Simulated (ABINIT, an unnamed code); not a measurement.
# TlCl (Fm-3m): G0W0 with ABINIT, start to end, part 2 of 3

How does a plane-wave GW calculation on TlCl (Fm-3m) run from the first input to the gap?

ABINIT 10.8.3; LDA and many-body steps on it, plane waves. Known limits of the many-body steps: not at the basis limit; exchange with frozen shells missing; no spin-orbit coupling.

So far. Step 2 (Ground state): The gap is direct, at (0.500, 0.000, 0.000).

## 3. Bands along the symmetry lines

Level of this step: DFT, LDA, plane waves, norm-conserving pseudopotentials (ABINIT).

The cheap functional maps the bands first; the places of the edges decide which points the dearer methods must see.

run.abi reads:

```
acell 3*1.0 Angstrom
rprim 
  0.000000000000 3.219550764400 3.219550764400
  3.219550764400 0.000000000000 3.219550764400
  3.219550764400 3.219550764400 0.000000000000
ntypat 2
znucl 81 17
natom 2
typat 1 2
xred 
  0.000000000000 0.000000000000 0.000000000000
  0.500000000000 0.500000000000 0.500000000000
pp_dirpath "pseudos"
pseudos "Tl.upf, Cl.upf"
ecut 27
iscf -2
irdden 1
kptopt 0
nkpt 50
kpt 
  0.00000000 0.00000000 0.00000000
  0.06250000 0.00000000 0.06250000
  0.12500000 0.00000000 0.12500000
  0.18750000 0.00000000 0.18750000
  0.25000000 0.00000000 0.25000000
  0.31250000 0.00000000 0.31250000
  0.37500000 0.00000000 0.37500000
  0.43750000 0.00000000 0.43750000
  0.50000000 0.00000000 0.50000000
  0.51562500 0.03125000 0.51562500
  0.53125000 0.06250000 0.53125000
  0.54687500 0.09375000 0.54687500
  0.56250000 0.12500000 0.56250000
  0.57812500 0.15625000 0.57812500
  0.59375000 0.18750000 0.59375000
  0.60937500 0.21875000 0.60937500
  0.62500000 0.25000000 0.62500000
  0.37500000 0.37500000 0.75000000
  0.32812500 0.32812500 0.65625000
  0.28125000 0.28125000 0.56250000
  0.23437500 0.23437500 0.46875000
  0.18750000 0.18750000 0.37500000
  0.14062500 0.14062500 0.28125000
  0.09375000 0.09375000 0.18750000
  0.04687500 0.04687500 0.09375000
  0.00000000 0.00000000 0.00000000
  0.06250000 0.06250000 0.06250000
  0.12500000 0.12500000 0.12500000
  0.18750000 0.18750000 0.18750000
  0.25000000 0.25000000 0.25000000
  0.31250000 0.31250000 0.31250000
  0.37500000 0.37500000 0.37500000
  0.43750000 0.43750000 0.43750000
  0.50000000 0.50000000 0.50000000
  0.50000000 0.46875000 0.53125000
  0.50000000 0.43750000 0.56250000
  0.50000000 0.40625000 0.59375000
  0.50000000 0.37500000 0.62500000
  0.50000000 0.34375000 0.65625000
  0.50000000 0.31250000 0.68750000
  0.50000000 0.28125000 0.71875000
  0.50000000 0.25000000 0.75000000
  0.50000000 0.21875000 0.71875000
  0.50000000 0.18750000 0.68750000
  0.50000000 0.15625000 0.65625000
  0.50000000 0.12500000 0.62500000
  0.50000000 0.09375000 0.59375000
  0.50000000 0.06250000 0.56250000
  0.50000000 0.03125000 0.53125000
  0.50000000 0.00000000 0.50000000
istwfk *1
nband 17
nbdbuf 2
tolwfr 1e-08
nstep 40
prtwf 0
prtvol 0
indata_prefix "in"
outdata_prefix "out"
tmpdata_prefix "tmp"
```

Launch:

```bash
$ OMP_NUM_THREADS=1 mpirun -n 4 abinit run.abi > log
```

Numbers of over 12 decimals in the logs are rounded to 6 here.

The program printed:

```text
.Version 10.8.3 of ABINIT. v10.8.2 released Aug 2026.

 Symmetries : space group Fm -3 m (#225); Bravais cF (face-center cubic)
[... echo of the input left out ...]
== DATASET  1 ==================================================================
-   mpi_nproc: 4, omp_nthreads: 1 (-1 if OMP is not activated)

--- !DatasetInfo
iteration_state: {dtset: 1, }
dimensions: {natom: 2, nkpt: 50, mband: 17, nsppol: 1, nspinor: 1, nspden: 1, mpw: 3042, }
cutoff_energies: {ecut:  27.0, pawecutdg:  -1.0, }
electrons: {nelect:   2.00000000E+01, charge:   0.00000000E+00, occopt:   1.00000000E+00, tsmear:   1.00000000E-02, }

 Real(R)+Recip(G) space primitive vectors, cartesian coordinates (Bohr,Bohr^-1):
 R(1)=  0.0000000  6.0840692  6.0840692  G(1)= -0.0821818  0.0821818  0.0821818
 R(2)=  6.0840692  0.0000000  6.0840692  G(2)=  0.0821818 -0.0821818  0.0821818
 R(3)=  6.0840692  6.0840692  0.0000000  G(3)=  0.0821818  0.0821818 -0.0821818
 Unit cell volume ucvol=  4.5041457E+02 bohr^3
 Angles (23,13,12)=  6.00000000E+01  6.00000000E+01  6.00000000E+01 degrees

 getcut: wavevector=  0.0000  0.0000  0.0000  ngfft=  45  45  45
         ecut(hartree)=     27.000   => boxcut(ratio)=   2.18623

--- Pseudopotential description ------------------------------------------------
- Tl Generated using ONCVPSP code by D. R. Hamann
- 81.00000  13.00000  180309                  znucl, zion, pspdat
12 -1012 2 -1 1936                            pspcod,pspxc,lmax,lloc,mmax
     nproj     2     2     2
  pspatm : epsatm=   37.12709760
         --- l  ekb(1:nproj) -->
             0    7.026347    0.979571
             1    4.202812    0.840368
             2   -2.707195   -0.592381
 pspatm: atomic psp has been read  and splines computed

- Cl Generated using ONCVPSP code by D. R. Hamann
- 17.00000   7.00000  180309                  znucl, zion, pspdat
12 -1012 2 -1 1016                            pspcod,pspxc,lmax,lloc,mmax
     nproj     2     2     2
  pspatm : epsatm=    8.88507506
         --- l  ekb(1:nproj) -->
[...]
pspatm: atomic psp has been read  and splines computed

--------------------------------------------------------------------------------

================================================================================
 prteigrs : about to open file out_EIG
 Non-SCF case, kpt    1 (  0.00000  0.00000  0.00000), residuals and eigenvalues=
  5.06E-09  2.90E-09  5.79E-09  8.73E-09  3.76E-09  6.87E-09  5.93E-09  3.97E-09
  7.76E-09  8.05E-09  4.32E-09  7.68E-09  7.38E-09  8.49E-09  7.36E-09  2.01E-07
  2.65E-07
 -4.7681E-01 -3.2898E-01 -3.2898E-01 -3.2898E-01 -3.2841E-01 -3.2841E-01
 -1.2553E-01 -3.8673E-02 -3.8673E-02 -3.8673E-02  2.7549E-01  2.7549E-01
  2.7549E-01  3.4739E-01  3.4739E-01  3.4739E-01  3.7525E-01
 Non-SCF case, kpt    2 (  0.06250  0.00000  0.06250), residuals and eigenvalues=
[...]
Non-SCF case, kpt    3 (  0.12500  0.00000  0.12500), residuals and eigenvalues=
[...]
3.18E-06
[...]
2.6130E-01  3.1768E-01  3.8126E-01  3.8126E-01  3.9909E-01
[...]
Non-SCF case, kpt   49 (  0.50000  0.03125  0.53125), residuals and eigenvalues=
[...]
2.4756E-01  2.6544E-01  4.4609E-01  4.8601E-01  5.0934E-01
 Non-SCF case, kpt   50 (  0.50000  0.00000  0.50000), residuals and eigenvalues=
[...]
-4.7137E-01 -3.2996E-01 -3.2750E-01 -3.2682E-01 -3.2682E-01 -3.2409E-01
 -1.0715E-01 -8.5856E-02 -5.6215E-02 -5.6215E-02  2.0493E-01  2.5051E-01
  2.5051E-01  2.5624E-01  4.4376E-01  4.8448E-01  5.1205E-01

--- !ResultsGS
iteration_state: {dtset: 1, }
comment   : Summary of ground state results
lattice_vectors:
- [  0.0000000,   6.0840692,   6.0840692, ]
- [  6.0840692,   0.0000000,   6.0840692, ]
- [  6.0840692,   6.0840692,   0.0000000, ]
lattice_lengths: [   8.60417,    8.60417,    8.60417, ]
lattice_angles: [ 60.000,  60.000,  60.000, ] # degrees, (23, 13, 12)
lattice_volume:   4.5041457E+02
convergence: {deltae:  0.000E+00, res2:  0.000E+00, residm:  9.988E-09, diffor:  0.000E+00, }
etotal    :  -7.71369938E+01
entropy   :   0.00000000E+00
fermie    :   2.72499983E-02
cartesian_stress_tensor: null
pressure_GPa: null
xred      :
- [  0.0000E+00,   0.0000E+00,   0.0000E+00, Tl]
- [  5.0000E-01,   5.0000E-01,   5.0000E-01, Cl]
cartesian_forces: null
force_length_stats: {min: null, max: null, mean: null, }

 Integrated electronic density in atomic spheres:
 ------------------------------------------------
 Atom  Sphere_radius  Integrated_density
[...]
================================================================================

 ----iterations are completed or convergence reached----

 Mean square residual over all n,k,spin=   58.163E-10; max=  99.875E-10
 reduced coordinates (array xred) for    2 atoms
       0.000000000000      0.000000000000      0.000000000000
       0.500000000000      0.500000000000      0.500000000000

 cartesian coordinates (angstrom) at end:
    1      0.000000     0.000000     0.000000
    2      3.219551     3.219551     3.219551
 length scales=  1.889726125908  1.889726125908  1.889726125908 bohr
              =  1.000000000000  1.000000000000  1.000000000000 angstroms
 prteigrs : about to open file out_EIG
 Eigenvalues (hartree) for nkpt=  50  k points:
 kpt#   1, nband= 17, wtk=  1.00000, kpt=  0.0000  0.0000  0.0000 (reduced coord)
[...]
kpt#   2, nband= 17, wtk=  1.00000, kpt=  0.0625  0.0000  0.0625 (reduced coord)
[...]
kpt#   3, nband= 17, wtk=  1.00000, kpt=  0.1250  0.0000  0.1250 (reduced coord)
[...]
kpt#  49, nband= 17, wtk=  1.00000, kpt=  0.5000  0.0313  0.5313 (reduced coord)
[...]
0.50934
 kpt#  50, nband= 17, wtk=  1.00000, kpt=  0.5000  0.0000  0.5000 (reduced coord)
  -0.47137   -0.32996   -0.32750   -0.32682   -0.32682   -0.32409   -0.10715   -0.08586
  -0.05622   -0.05622    0.20493    0.25051    0.25051    0.25624    0.44376    0.48448
   0.51205

== END DATASET(S) ==============================================================
================================================================================

 -outvars: echo values of variables after computation  --------
            nband          17
             nkpt          50
          spgroup         225
 [... the other variables as echoed above ...]

 Calculation completed.
```

Hardware: 4 MPI ranks of Arm Neoverse N1, shared host.

Numbers from this step:

```yaml
gap: 2.176 eV
k_of_the_valence_top: 0.5, 0.5, 0.5
k_of_the_conduction_bottom: 0.5, 0.5, 0.5
least_direct_gap: 2.176 eV
```

The gap is 2.176 eV, as in the run before at this level.

The electronic bands at the labelled points (eV, zero at the top of the highest filled band):

```csv
point,band 7,band 8,band 9,band 10,band 11,band 12,band 13,band 14
Γ,-4.16,-1.79,-1.79,-1.79,6.75,6.75,6.75,8.71
halfway,-4.51,-2.02,-2.02,-1.07,3.82,6.04,6.04,6.99
X,-3.66,-3.08,-2.27,-2.27,4.83,6.08,6.08,6.23
halfway,-3.91,-3.02,-2.20,-1.96,4.82,5.20,5.87,7.00
U,-4.33,-2.85,-2.03,-1.35,4.18,4.80,5.42,7.97
jump to K,-4.33,-2.85,-2.03,-1.35,4.18,4.80,5.42,7.97
halfway,-4.74,-2.11,-1.61,-0.65,3.46,5.04,5.33,9.38
Γ,-4.16,-1.79,-1.79,-1.79,6.75,6.75,6.75,8.71
halfway,-4.71,-1.71,-1.71,-0.95,3.95,5.43,5.43,8.39
L,-5.11,-1.62,-1.62,0.00,2.18,4.60,4.60,9.10
halfway,-4.79,-2.22,-1.94,-0.62,3.10,4.80,4.92,9.55
W,-4.24,-2.68,-2.68,-0.91,4.22,4.87,4.87,9.58
halfway,-4.02,-2.96,-2.39,-1.57,4.82,5.11,5.24,7.64
X,-3.66,-3.08,-2.27,-2.27,4.83,6.08,6.08,6.23
```

The electronic bands as a text plot (rows in eV, shown from -8.0 to 8.2 only):

```
    7.8 |  ++            ++                                  +
    7.2 |    +++       ++                                     ++
    6.5 |+++++  +++++++            ++++++++                     +
    5.8 |     ++++++++++++       ++++    +++                   ++
    5.1 |  ++        ++++ +++++++++++       ++++      +++++++++++
    4.5 |    +    +++    ++      ++        +    +++++++   +++
    3.8 |     ++++         +    +           +          +++
    3.1 |                   ++++             ++       +
    2.4 |                                      +++++++
    1.8 |
    1.1 |
    0.4 |
   -0.2 |                   ****               *******
   -0.9 |    ***           *    ***        ****       *******
   -1.6 |*****  **      ******************************       **
   -2.3 |     ************* *******                  ***** ******
   -2.9 |          *********                             ********
   -3.6 |          *****                                      ***
   -4.3 |**********     ****     ***********           *******
   -5.0 |                   *****           ***********
   -5.6 |
   -6.3 |
   -7.0 |
   -7.7 |
         Γ           X  U|K            Γ         L        W     X
```

## 4. Empty states on the mesh, 4×4×4 mesh, 217 bands

The sums over transitions need many empty states on a uniform mesh; this step solves for them.

run.abi reads:

```
acell 3*1.0 Angstrom
rprim 
  0.000000000000 3.219550764400 3.219550764400
  3.219550764400 0.000000000000 3.219550764400
  3.219550764400 3.219550764400 0.000000000000
ntypat 2
znucl 81 17
natom 2
typat 1 2
xred 
  0.000000000000 0.000000000000 0.000000000000
  0.500000000000 0.500000000000 0.500000000000
pp_dirpath "pseudos"
pseudos "Tl.upf, Cl.upf"
ecut 27
ngkpt 4 4 4
nshiftk 1
shiftk 0 0 0
kptopt 1
chksymbreak 0
irdden 1
istwfk *1
nband 217
prtvol 0
optdriver 6
gwr_task "HDIAGO"
paral_kgb 0
occopt 1
indata_prefix "in"
outdata_prefix "out"
tmpdata_prefix "tmp"
```

The program printed:

```text
[banner, memory and clock lines left out]
.Version 10.8.3 of ABINIT. v10.8.2 released Aug 2026.

 Symmetries : space group Fm -3 m (#225); Bravais cF (face-center cubic)
[... echo of the input left out ...]
== DATASET  1 ==================================================================
-   mpi_nproc: 4, omp_nthreads: 1 (-1 if OMP is not activated)

--- !DatasetInfo
iteration_state: {dtset: 1, }
dimensions: {natom: 2, nkpt: 8, mband: 217, nsppol: 1, nspinor: 1, nspden: 1, mpw: 3042, }
cutoff_energies: {ecut:  27.0, pawecutdg:  -1.0, }
electrons: {nelect:   2.00000000E+01, charge:   0.00000000E+00, occopt:   1.00000000E+00, tsmear:   1.00000000E-02, }

.Using double precision arithmetic; gwpc =  8

- Reading GS density from: in_DEN

--- Pseudopotential description ------------------------------------------------
- Tl Generated using ONCVPSP code by D. R. Hamann
- 81.00000  13.00000  180309                  znucl, zion, pspdat
12 -1012 2 -1 1936                            pspcod,pspxc,lmax,lloc,mmax
     nproj     2     2     2
  pspatm : epsatm=   37.12709760
         --- l  ekb(1:nproj) -->
             0    7.026347    0.979571
             1    4.202812    0.840368
             2   -2.707195   -0.592381
 pspatm: atomic psp has been read  and splines computed

- Cl Generated using ONCVPSP code by D. R. Hamann
- 17.00000   7.00000  180309                  znucl, zion, pspdat
12 -1012 2 -1 1016                            pspcod,pspxc,lmax,lloc,mmax
     nproj     2     2     2
  pspatm : epsatm=    8.88507506
         --- l  ekb(1:nproj) -->
             0    8.195043    0.715728
             1    3.854313    1.104197
             2   -2.920207   -0.831515
 pspatm: atomic psp has been read  and splines computed

   9.20243453E+02                                ecore*ucvol(ha*bohr**3)

 Total charge density [el/Bohr^3]
)     Maximum=    6.9719E-01  at reduced coord.    0.0667    0.8889    0.9778
)     Minimum=    3.4601E-04  at reduced coord.    0.0000    0.0000    0.0000
   Integrated=    2.0000E+01

 === KS gaps after direct diagonalization ===
 Direct band gap semiconductor
 Fundamental gap:     2.175 (eV)
   VBM:     0.742 (eV) at k: [ 5.0000E-01,  0.0000E+00,  0.0000E+00]
   CBM:     2.917 (eV) at k: [ 5.0000E-01,  0.0000E+00,  0.0000E+00]
 Direct gap:         2.175 (eV) at k: [ 5.0000E-01,  0.0000E+00,  0.0000E+00]

== END DATASET(S) ==============================================================

 -outvars: echo values of variables after computation  --------
           etotal      0.0000000000E+00
            nband         217
             nkpt           8
          spgroup         225
 [... the other variables as echoed above ...]

 Calculation completed.
```

Numbers from this step:

| Quantity | Value |
| --- | --- |
| gap | 2.175 eV |
| k of the valence top | 0.5, 0, 0 |
| k of the conduction bottom | 0.5, 0, 0 |
| least direct gap | 2.175 eV |
| k points computed | 8 |
| lowest point of the top converged band, above the valence top | 112.7989 eV |

On this mesh the gap is 2.175 eV.

## 5. Screening, 4×4×4 mesh, 209 bands, screening to 217.7 eV

The RPA dielectric matrix is built and inverted for each q.

This step: RPA screening on LDA, plane waves, norm-conserving pseudopotentials.

run.abi: that of step 4 with these lines changed.

```diff
@@ -20,10 +20,11 @@
 chksymbreak 0
-irdden 1
 istwfk *1
-nband 217
-prtvol 0
-optdriver 6
-gwr_task "HDIAGO"
-paral_kgb 0
 occopt 1
+irdwfk 1
+optdriver 3
+nband 209
+ecuteps 8
+inclvkb 2
+awtr 1
+symchi 1
 indata_prefix "in"
```

The program printed:

```text
.Version 10.8.3 of ABINIT. v10.8.2 released Aug 2026.

 Symmetries : space group Fm -3 m (#225); Bravais cF (face-center cubic)
[... echo of the input left out ...]
== DATASET  1 ==================================================================
-   mpi_nproc: 4, omp_nthreads: 1 (-1 if OMP is not activated)

--- !DatasetInfo
iteration_state: {dtset: 1, }
dimensions: {natom: 2, nkpt: 8, mband: 209, nsppol: 1, nspinor: 1, nspden: 1, mpw: 3042, }
cutoff_energies: {ecut:  27.0, pawecutdg:  -1.0, }
electrons: {nelect:   2.00000000E+01, charge:   0.00000000E+00, occopt:   1.00000000E+00, tsmear:   1.00000000E-02, }

 SCREENING: Calculation of the susceptibility and dielectric matrices

 Based on a program developped by R.W. Godby, V. Olevano, G. Onida, and L. Reining.
 Incorporated in ABINIT by V. Olevano, G.-M. Rignanese, and M. Torrent.
.Using double precision arithmetic ; gwpc =  8

[... cell and pseudopotentials left out ...]
--------------------------------------------------------------------------------

 ==== K-mesh for the wavefunctions ====
 Number of points in the irreducible wedge :     8
[... list of points left out ...]
 Together with 48 symmetry operations and time-reversal symmetry
 yields    64 points in the full Brillouin Zone.

 ==== Q-mesh for the screening function ====
 Number of points in the irreducible wedge :     8
[... list of points left out ...]
 Together with 48 symmetry operations and time-reversal symmetry
 yields    64 points in the full Brillouin Zone.

 setmesh: FFT mesh size selected  =    32x   32x   32
          total number of points  =        32768

 vcoul_init : cutoff-mode = AUXILIARY_FUNCTION
 q-points for optical limit:   1
     1)      0.000010    0.000020    0.000030

- screening: taking advantage of time-reversal symmetry
- Maximum band index for partially occupied states nbvw = 10
- Remaining bands to be divided among processors   nbcw = 199
- Number of bands treated by each node ~49

 Number of electrons calculated from density =   20.0000; Expected =   20.0000
 average of density, n =  0.044404
 r_s =    1.7519
 omega_plasma =   20.3266 [eV]

 calculating chi0 at frequencies [eV] :
  1    0.000000E+00    0.000000E+00
  2    0.000000E+00    2.032658E+01

--------------------------------------------------------------------------------
  q-point number  1        q = ( 0.000000, 0.000000, 0.000000) [r.l.u.]
--------------------------------------------------------------------------------
[... chi0 elements left out ...]
 For q-point:  0.000010 0.000020 0.000030
  dielectric constant =   4.5207
  dielectric constant without local fields =   5.5581

  Average fulfillment of the sum rule on Im[epsilon] for q-point    1 :    115.48  [%]
[... wings left out ...]
  q-point number  2        q = ( 0.250000, 0.000000, 0.000000) [r.l.u.]
--------------------------------------------------------------------------------
[... chi0 elements left out ...]
  Average fulfillment of the sum rule on Im[epsilon] for q-point    2 :    139.97  [%]

 [... 6 further q-points ...]
```

Numbers from this step:

- ε∞ with local fields, on this mesh, along the program's q direction: 4.521
- the same without local fields: 5.558
- plasma frequency: 20.33 eV
- plane waves in the screening matrix: 531

Local fields lower ε∞ by 19 %.

[end of part 2 of 3]

[Paths, hosts, dates, memory and timing lines, banners, echoed tables and standing remarks are left out of the program output.]

[Logs are printed without paths, hosts, clocks, repeated set-up lines and the standing remarks that a program may print on its own settings, such as how far it seeks lower states.]

[Runs of the session that timed out or met a known fault of the program may be left out.]

[Hosts, paths, dates, database ids (printed as entryN), source tags and the programs' standing remarks are cut or masked in the printed files.]

[G0W0 gaps are taken among the corrected bands and points alone; a level outside them can change the order at an edge.]

[Where the unnamed code stands beside ABINIT at settings called matched, ABINIT's density can come from a denser mesh and the files from another edition; pairs whose starting gaps differed by over 0.03 eV were left out, so agreement reads better than it is.]
